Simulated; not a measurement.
# Al_i (6-fold void) in SrAl2S4 (Cccm), charge +1

How does the lattice of SrAl2S4 (Cccm) respond to Al_i (6-fold void) at charge +1, and which states lie at the filling edge? The model is a cell of 56 host atoms with 1 Al put in.

Main program and level: unnamed code; plane-wave PAW DFT, PBEsol; relaxation and single points of a defect supercell at fixed charge in a uniform background.

**1. The structure**

The cell holds 57 atoms: 8 Sr, 17 Al and 32 S. Cell: a = 14.695 Å, b = 11.978 Å, c = 11.937 Å, α = 75.8°, β = 52.2°, γ = 52.0°. It derives from SrAl2S4 (space group Cccm). Nearest the centre at fractional (0.111, 0.111, 0.889): Al57 at 0.00 Å, S30 at 2.94 Å, S27 at 2.94 Å, Sr3 at 2.97 Å, Sr2 at 2.97 Å, S46 at 3.04 Å, S45 at 3.04 Å, S44 at 3.21 Å. The cell carries charge +1.

The host's dielectric constants go in as inputs: (5.15, 4.65, 4.64) for the electrons alone, (9.32, 8.46, 7.92) with the ions, from a response run on this crystal (DFPT, PBEsol) at that run's own cell.

The cell's shortest repeat is 11.8 Å.

**2. Relaxing the atoms, PBEsol**

Each atom starts 0.05 Å or so off its site in a random direction: a symmetric start keeps its symmetry, and would miss off-centre moves and Jahn–Teller distortions. Forces are taken at one point at (¼, ¼, ¼). The cell holds 1 electron fewer than the neutral one, with a uniform background that keeps it neutral on the whole.

qp1.relax/input.yaml reads:

```yaml
crystal:
  lattice:
    - [0.0, 10.36681709, 10.41477452]
    - [5.91708563, 0.0, 10.41477452]
    - [5.91708563, 10.36681709, 0.0]
  atoms:
    - { symbol: Sr, position: [0.375, 0.875, 0.125] }
    - { symbol: Sr, position: [0.375, 0.875, 0.625] }
    - { symbol: Sr, position: [0.875, 0.375, 0.125] }
    - { symbol: Sr, position: [0.875, 0.375, 0.625] }
    - { symbol: Sr, position: [0.125, 0.625, 0.375] }
    - { symbol: Sr, position: [0.125, 0.625, 0.875] }
    - { symbol: Sr, position: [0.625, 0.125, 0.375] }
    - { symbol: Sr, position: [0.625, 0.125, 0.875] }
    - { symbol: Al, position: [0.11860939, 0.88139061, 0.11981368] }
    - { symbol: Al, position: [0.11860939, 0.88139061, 0.61981368] }
    - { symbol: Al, position: [0.61860939, 0.38139061, 0.11981368] }
    - { symbol: Al, position: [0.61860939, 0.38139061, 0.61981368] }
    - { symbol: Al, position: [0.38139061, 0.61860939, 0.38018632] }
    - { symbol: Al, position: [0.38139061, 0.61860939, 0.88018632] }
    - { symbol: Al, position: [0.88139061, 0.11860939, 0.38018632] }
    - { symbol: Al, position: [0.88139061, 0.11860939, 0.88018632] }
    - { symbol: Al, position: [0.36981368, 0.13018632, 0.36860939] }
    - { symbol: Al, position: [0.36981368, 0.13018632, 0.86860939] }
    - { symbol: Al, position: [0.86981368, 0.63018632, 0.36860939] }
    - { symbol: Al, position: [0.86981368, 0.63018632, 0.86860939] }
    - { symbol: Al, position: [0.13018632, 0.36981368, 0.13139061] }
    - { symbol: Al, position: [0.13018632, 0.36981368, 0.63139061] }
    - { symbol: Al, position: [0.63018632, 0.86981368, 0.13139061] }
    - { symbol: Al, position: [0.63018632, 0.86981368, 0.63139061] }
    - { symbol: S, position: [0.32363615, 0.67636385, 0.09106717] }
    - { symbol: S, position: [0.32363615, 0.67636385, 0.59106717] }
    - { symbol: S, position: [0.82363615, 0.17636385, 0.09106717] }
    - { symbol: S, position: [0.82363615, 0.17636385, 0.59106717] }
    - { symbol: S, position: [0.17636385, 0.82363615, 0.40893283] }
    - { symbol: S, position: [0.17636385, 0.82363615, 0.90893283] }
    - { symbol: S, position: [0.67636385, 0.32363615, 0.40893283] }
    - { symbol: S, position: [0.67636385, 0.32363615, 0.90893283] }
    - { symbol: S, position: [0.34106717, 0.15893283, 0.07363615] }
    - { symbol: S, position: [0.34106717, 0.15893283, 0.57363615] }
    - { symbol: S, position: [0.84106717, 0.65893283, 0.07363615] }
    - { symbol: S, position: [0.84106717, 0.65893283, 0.57363615] }
    - { symbol: S, position: [0.15893283, 0.34106717, 0.42636385] }
    - { symbol: S, position: [0.15893283, 0.34106717, 0.92636385] }
    - { symbol: S, position: [0.65893283, 0.84106717, 0.42636385] }
    - { symbol: S, position: [0.65893283, 0.84106717, 0.92636385] }
    - { symbol: S, position: [0.41743096, 0.91743096, 0.33256904] }
    - { symbol: S, position: [0.41743096, 0.91743096, 0.83256904] }
    - { symbol: S, position: [0.91743096, 0.41743096, 0.33256904] }
    - { symbol: S, position: [0.91743096, 0.41743096, 0.83256904] }
    - { symbol: S, position: [0.08256904, 0.08256904, 0.16743096] }
    - { symbol: S, position: [0.08256904, 0.08256904, 0.66743096] }
    - { symbol: S, position: [0.58256904, 0.58256904, 0.16743096] }
    - { symbol: S, position: [0.58256904, 0.58256904, 0.66743096] }
    - { symbol: S, position: [0.08256904, 0.58256904, 0.16743096] }
    - { symbol: S, position: [0.08256904, 0.58256904, 0.66743096] }
    - { symbol: S, position: [0.58256904, 0.08256904, 0.16743096] }
    - { symbol: S, position: [0.58256904, 0.08256904, 0.66743096] }
    - { symbol: S, position: [0.41743096, 0.41743096, 0.33256904] }
    - { symbol: S, position: [0.41743096, 0.41743096, 0.83256904] }
    - { symbol: S, position: [0.91743096, 0.91743096, 0.33256904] }
    - { symbol: S, position: [0.91743096, 0.91743096, 0.83256904] }
    - { symbol: Al, position: [0.110877, 0.110877, 0.889123] }
  host:
    repeats: [1, 1, 1]
    atoms:
      - { symbol: Sr, position: [0.375, 0.875, 0.125] }
      - { symbol: Sr, position: [0.375, 0.875, 0.625] }
      # ... 54 more atoms of the perfect host
total_charge: 1
basis:
  ecutwfc: 420
  xc_grid: 2
hamiltonian:
  xc: pbesol
kpoints:
  mp_grid: { grid: [1, 1, 1], shift: [0.25, 0.25, 0.25] }
scf:
  occupations: { method: fixed }
  max_iter: 80
output:
  forces: true
  charged_corrections:
    epsilon: [5.15, 4.65, 4.64]
    static_epsilon: [9.32, 8.46, 7.92]
    defect_position: [0.110877, 0.110877, 0.889123]
relax:
  f_tol: 0.02
  max_steps: 80
  random_displacement: { amplitude: 0.05, seed: 4302 }
checkpoint:
  write: "../qp1.relax.run"
  compress: false
  write_wavefunctions: true
  write_every: 100000
```

Run with:

```console
> dft run input.yaml --threads 4 --pin off --max-ram 7536MiB --backend cpu --events-out ev --progress --plain --runs-dir out
```

Numbers of over 12 decimals in the logs are rounded to 6 here.

The program printed:

```text
[... repeated set-up lines and file paths are left out, and long positions are rounded to six places ...]
Engine: dft, x86_64-unknown-linux-gnu
Pseudopotentials: kind: paw
Pseudopotential: Sr, paw, valence charge 10, recommended cutoff 420 eV (normal), Sr.paw
Pseudopotential: Al, paw, valence charge 3, recommended cutoff 420 eV (normal), Al.paw
Pseudopotential: S, paw, valence charge 6, recommended cutoff 420 eV (normal), S.paw
Functional definition: PBEsol
  exchange = pbesol_x
  correlation = pbesol_c
Crystal: 57 atoms, lattice volume = 1277.713 Å³
Basis set: ecut = 420 eV, 24919 PW (Γ), exchange–correlation on 200×162×160 points (8 copies of the dense FFT grid, shifted against one another)
Bands: 218, of which v1, the nominal top of the filled ones, is band 161 counted from 1 (160 counted from 0)
Symmetry: 1 space group operations
k-points: 1
Non-local potential: Sr, projectors of the file, l = 0: 3, l = 1: 2, l = 2: 2
Non-local potential: Al, projectors of the file, l = 0: 2, l = 1: 2, l = 2: 1
Non-local potential: S, projectors of the file, l = 0: 2, l = 1: 2, l = 2: 2
PAW form: soft (Blöchl's): semilocal exchange-correlation on the pseudo side does not see the compensation charge
PAW frozen core: Sr, regenerated for the run's functional, and the local potential with it (the file was generated under x = pbe(κ = 0.804, μ = 0.219515), c = pbe(β = 0.066725))
PAW frozen core: Al, regenerated for the run's functional, and the local potential with it (the file was generated under x = pbe(κ = 0.804, μ = 0.219515), c = pbe(β = 0.066725))
PAW frozen core: S, regenerated for the run's functional, and the local potential with it (the file was generated under x = pbe(κ = 0.804, μ = 0.219515), c = pbe(β = 0.066725))
PAW one-centre angular grid: Sr, 110 points (default); XC on 64 Gauss nodes
PAW one-centre angular grid: Al, 110 points (default); XC on 64 Gauss nodes
PAW one-centre angular grid: S, 110 points (default); XC on 64 Gauss nodes
Initial density: superposition of atomic densities (neutral atoms scaled as one to the charged cell's electrons: chi_scale 0, normalization atom), corrected by the library's trained network
Initial wavefunctions: pseudopotential atomic-orbital guess
Functional: x = pbesol(κ = 0.804, μ = 0.123457), c = pbesol(β = 0.046)
SCF iter   1: F=—  HF=-65258.234842 eV  |F-HF|=—  |Δ(HF+E_count)|=         —  Δρ=3.69e-3  dr2=4.23e-1  ethr=1.77e-3  ⟨swp⟩=6.0  Hψ=781  notcnv=0  defer=55
preconditioner: auto → Resta (q_TF=auto, 2.168 Å⁻¹)  ε∞=3.5  [insulator: Δε(μ)=2.504 eV  Ē_g=11.498 eV  n_scr=192 (ndim 8)  ℏωp=18.2 eV  f_vac=0.031  ε∞_Penn≈3.5]
SCF iter   2: F=—  HF=-65258.132502 eV  |F-HF|=—  |Δ(HF+E_count)|=   1.02e-1  Δρ=1.71e-3  dr2=7.85e-2  ethr=1.31e-4  ⟨swp⟩=3.0  Hψ=307  notcnv=0  defer=55
SCF iter   3: F=—  HF=-65258.113170 eV  |F-HF|=—  |Δ(HF+E_count)|=   1.93e-2  Δρ=4.77e-4  dr2=4.17e-3  ethr=2.44e-5  ⟨swp⟩=4.0  Hψ=328  notcnv=0  defer=55
SCF iter   4: F=—  HF=-65258.113796 eV  |F-HF|=—  |Δ(HF+E_count)|=   6.26e-4  Δρ=1.13e-4  dr2=3.49e-4  ethr=1.30e-6  ⟨swp⟩=3.0  Hψ=383  notcnv=0  defer=55
SCF iter   5: F=—  HF=-65258.113802 eV  |F-HF|=—  |Δ(HF+E_count)|=   6.24e-6  Δρ=3.46e-5  dr2=2.84e-5  ethr=1.08e-7  ⟨swp⟩=2.0  Hψ=250  notcnv=0  defer=55
SCF iter   6: F=-65258.113819 eV  HF=-65258.113814 eV  |F-HF|=4.90e-6  |Δ(HF+E_count)|=   1.17e-5  Δρ=1.14e-5  dr2=3.78e-6  ethr=3.11e-9  ⟨swp⟩=4.0  Hψ=697  notcnv=0
SCF 1 converged in 6 iterations: F = -65258.113819 eV  dr2 = 3.78e-6
  greatest PAW one-centre occupation: 0.986 electrons in one spin orbital (limit 2), on the Sr atom at site 6 (counted from 0), in its partial waves of l = 0
relax step   1: F+E_penalty+E_count = -65258.11381907 eV  Δ(F+E_penalty+E_count) = +0.000e0 eV  max|allowed force component| = 1.576e0 eV/Å  Δτ_max = 0.0000 Å  (6 SCF iters, dr2 threshold 1.00e-5 eV, accepted)
[... the SCF cycles and remarks between the steps are left out from here to the last step ...]
relax step   2: F+E_penalty+E_count = -65259.07839334 eV  Δ(F+E_penalty+E_count) = -9.646e-1 eV  max|allowed force component| = 6.576e-1 eV/Å  Δτ_max = 0.2000 Å  (6 SCF iters, dr2 threshold 1.00e-4 eV, accepted)
relax step   3: F+E_penalty+E_count = -65259.20860278 eV  Δ(F+E_penalty+E_count) = -1.302e-1 eV  max|allowed force component| = 2.874e-1 eV/Å  Δτ_max = 0.2000 Å  (5 SCF iters, dr2 threshold 2.70e-5 eV, accepted)
relax step   4: F+E_penalty+E_count = -65259.26853997 eV  Δ(F+E_penalty+E_count) = -5.994e-2 eV  max|allowed force component| = 4.941e-2 eV/Å  Δτ_max = 0.0752 Å  (5 SCF iters, dr2 threshold 1.44e-5 eV, accepted)
relax step   5: F+E_penalty+E_count = -65259.27224298 eV  Δ(F+E_penalty+E_count) = -3.703e-3 eV  max|allowed force component| = 3.702e-2 eV/Å  Δτ_max = 0.0695 Å  (7 SCF iters, accepted)
relax step   6: F+E_penalty+E_count = -65259.27332360 eV  Δ(F+E_penalty+E_count) = -1.081e-3 eV  max|allowed force component| = 2.122e-2 eV/Å  Δτ_max = 0.0194 Å  (6 SCF iters, accepted)
SCF iter   1: F=—  HF=-65259.272852 eV  |F-HF|=—  |Δ(HF+E_count)|=         —  Δρ=1.77e-4  dr2=6.59e-4  ethr=2.54e-6  ⟨swp⟩=6.0  Hψ=402  notcnv=0  defer=55
SCF iter   2: F=—  HF=-65259.272719 eV  |F-HF|=—  |Δ(HF+E_count)|=   1.33e-4  Δρ=9.07e-5  dr2=1.29e-4  ethr=2.05e-7  ⟨swp⟩=2.0  Hψ=378  notcnv=0  defer=55
SCF iter   3: F=—  HF=-65259.272680 eV  |F-HF|=—  |Δ(HF+E_count)|=   3.84e-5  Δρ=2.05e-5  dr2=5.38e-6  ethr=4.00e-8  ⟨swp⟩=2.0  Hψ=323  notcnv=0  defer=48
SCF iter   4: F=—  HF=-65259.273716 eV  |F-HF|=—  |Δ(HF+E_count)|=   1.04e-3  Δρ=4.88e-6  dr2=4.06e-7  ethr=1.67e-9  ⟨swp⟩=2.0  Hψ=246  notcnv=0  defer=48
SCF iter   5: F=-65259.273716 eV  HF=-65259.273716 eV  |F-HF|=1.50e-8  |Δ(HF+E_count)|=   1.25e-7  Δρ=1.37e-6  dr2=4.01e-8  ethr=3.11e-11  ⟨swp⟩=5.0  Hψ=705  notcnv=0
SCF 7 converged in 5 iterations: F = -65259.273716 eV  dr2 = 4.01e-8
relax step   7: F+E_penalty+E_count = -65259.27371587 eV  Δ(F+E_penalty+E_count) = -3.923e-4 eV  max|allowed force component| = 4.234e-3 eV/Å  Δτ_max = 0.0066 Å  (5 SCF iters, accepted)
NSCF: frozen V_eff on 1 k-points
the band table was solved once a step of the walk had ended and its energy, with any forces and stress, was formed, with the checks that follow a solve (1207 applications of the Hamiltonian). They found nothing against the state; [...]
SCF converged after 5 iterations
Free energy (F): -65259.273716 eV
Harris-Foulkes:  -65259.273716 eV  (|F-HF|=1.50e-8)
Internal energy: -65259.273716 eV  (E = F + TS)
E sigma→0 (E₀):  -65259.273716 eV
Fermi energy:    5.505937 eV
--- Per-component energies (eV) ---
  E_band       = -931.370062
  E_kinetic    = 5791.427778
  E_local      = -10116.231624  (includes V_loc(G=0)·N_el)
  E_nonlocal   = 2712.810195
  E_hartree    = 2917.738715
  E_xc         = -5131.205957
  E_vxc        = -4599.693296  (∫ρ·V_xc dr)
  E_paw        = -47581.283996  (= ΣΔE_a)
  E_vpaw       = -555.160661  (= ΣTr[D̂ρ^β])
  E_aug_tail   = -0.000002  (compensation charges beyond the density's cutoff)
  E_ewald      = -13855.911346
  E_core_change = 3.382520  (= ΣΔE_core)
  E_smearing   = -0.000000  (= −TS)
  E_closure    = 0.000000  (closes the sum)
  E_deformation_potential = 12.483213  (in the stress; not in F)
  Σ components = -65259.273716   (vs F -65259.273716, Δ=0.00e0)
--- Forces (eV/Å), atoms counted from 1 ---
  atom   1  Sr     0.00032648     0.00289687    -0.00001613
  atom   2  Sr    -0.00017455     0.00329327     0.00377256
  atom   3  Sr    -0.00112580     0.00342259     0.00368759
  [... 12 atoms left out ...]
  atom  16  Al    -0.00046622    -0.00064476    -0.00039501
  [... 10 atoms left out ...]
  atom  27  S      0.00096882     0.00154295     0.00045610
  [... 2 atoms left out ...]
  atom  30  S      0.00133831     0.00038198     0.00139338
  [... 11 atoms left out ...]
  atom  42  S      0.00334299    -0.00085797    -0.00076928
  [... 1 atom left out ...]
  atom  44  S      0.00076076    -0.00057386    -0.00216475
  atom  45  S      0.00071904    -0.00147117     0.00057940
  atom  46  S     -0.00241177    -0.00155620    -0.00074132
  [... 10 atoms left out ...]
  atom  57  Al    -0.00150034    -0.00119998    -0.00075635
  max |Σ_I F_I| component: 2.84e-5 eV/Å
--- Charged-cell corrections in eV (Makov–Payne, q = +1.000 e, ε = [9.320, 8.460, 7.920]) ---
  F (periodic)     = -65259.273716  (uncorrected; the corrections below are reported, never added to it)
  E_corr1          = +0.223219  (monopole, q²α_M/2ε̄L, of the cell on which ε is isotropic)
  F Makov-Payne    = -65259.050497  (F + E_corr1; no measured alignment; for a localised charge, not one spread in a band: unchecked)
  no potential alignment in this run, which stands beside a crystal: run the host's input off dft write-host-input, and read the two finished runs by dft place-levels (neither reads a slab, a wire or a sheet, whose cell leaves a vacuum)
--- Band table (eV) ---
  k-point 0: bands = ["-28.8792", "-28.8758", "-28.8647", "-28.8423", [... 210 left out ...] "10.8261", "10.8528", "10.8923", "10.9519"]
--- Relaxed structure (7 steps of the walk, 7 accepted, 0 SCFs on fresh bases) ---
  F+E_penalty+E_count = -65259.27371587 eV   max|allowed force component| = 4.234e-3 eV/Å
  atoms:
    - { symbol: Sr, position: [0.376744, 0.874571, 0.122346] }
    - { symbol: Sr, position: [0.396223, 0.859122, 0.601762] }
    - { symbol: Sr, position: [0.856633, 0.399330, 0.142619] }
    [... 12 atoms left out ...]
    - { symbol: Al, position: [0.877372, 0.117598, 0.879242] }
    [... 10 atoms left out ...]
    - { symbol: S, position: [0.830466, 0.173029, 0.085875] }
    [... 2 atoms left out ...]
    - { symbol: S, position: [0.173623, 0.829381, 0.913280] }
    [... 11 atoms left out ...]
    - { symbol: S, position: [0.414909, 0.918652, 0.831318] }
    [... 1 atom left out ...]
    - { symbol: S, position: [0.916875, 0.417009, 0.836831] }
    - { symbol: S, position: [0.080889, 0.080367, 0.162835] }
    - { symbol: S, position: [0.083561, 0.079509, 0.672003] }
    [... 10 atoms left out ...]
    - { symbol: Al, position: [0.108018, 0.096758, 0.904818] }
```

The job ended after 34 s (4 threads of Intel Xeon 6975P-C (Granite Rapids), shared host; peak memory 1.9 GiB).

Step by step:

```tsv
step	energy less that of the first step (eV)	largest force component (eV/Å)
1	0.0000	1.5759
2	-0.9646	0.6576
3	-1.0948	0.2874
4	-1.1547	0.0494
5	-1.1584	0.0370
6	-1.1595	0.0212
7	-1.1599	0.0042
```

The atoms that moved most (Å, from the sites as typed, ahead of the random displacement, the mean shift of all atoms taken out):

```tsv
atom	dx	dy	dz	length
Sr3	0.247	-0.014	0.065	0.256
Sr2	-0.233	-0.027	0.058	0.241
Al57	0.008	0.127	-0.174	0.216
Al9	0.003	0.090	-0.101	0.136
S45	-0.042	-0.071	-0.038	0.091
Al16	-0.013	-0.057	-0.050	0.077
S30	0.058	0.011	0.034	0.068
S35	0.030	-0.021	0.057	0.067
```

The largest force component ends at 0.0042 eV/Å, within the tolerance of 0.02 eV/Å. The energy fell by 1.16 eV, counted from the randomly displaced start.

Neighbours of Al57 at the end:

```tsv
atom	distance (Å)
S30	2.712
S27	2.777
S45	2.825
S46	3.081
S42	3.142
Sr3	3.245
Sr2	3.246
Al9	3.306
S44	3.354
```

[end of part 1 of 2]

[Logs are printed without paths, hosts, clocks, repeated set-up lines and the standing remarks that a program may print on its own settings, such as how far it seeks lower states.]

[Hosts, paths, dates, database ids (printed as entryN), source tags and the programs' standing remarks are cut or masked in the printed files.]

[A defect's name tells the site on which it was built; relaxed atoms can leave that site.]

[For some hosts the program warned that the k-mesh of the response run may be too coarse for force constants and the static dielectric constant; such warnings are not shown here.]
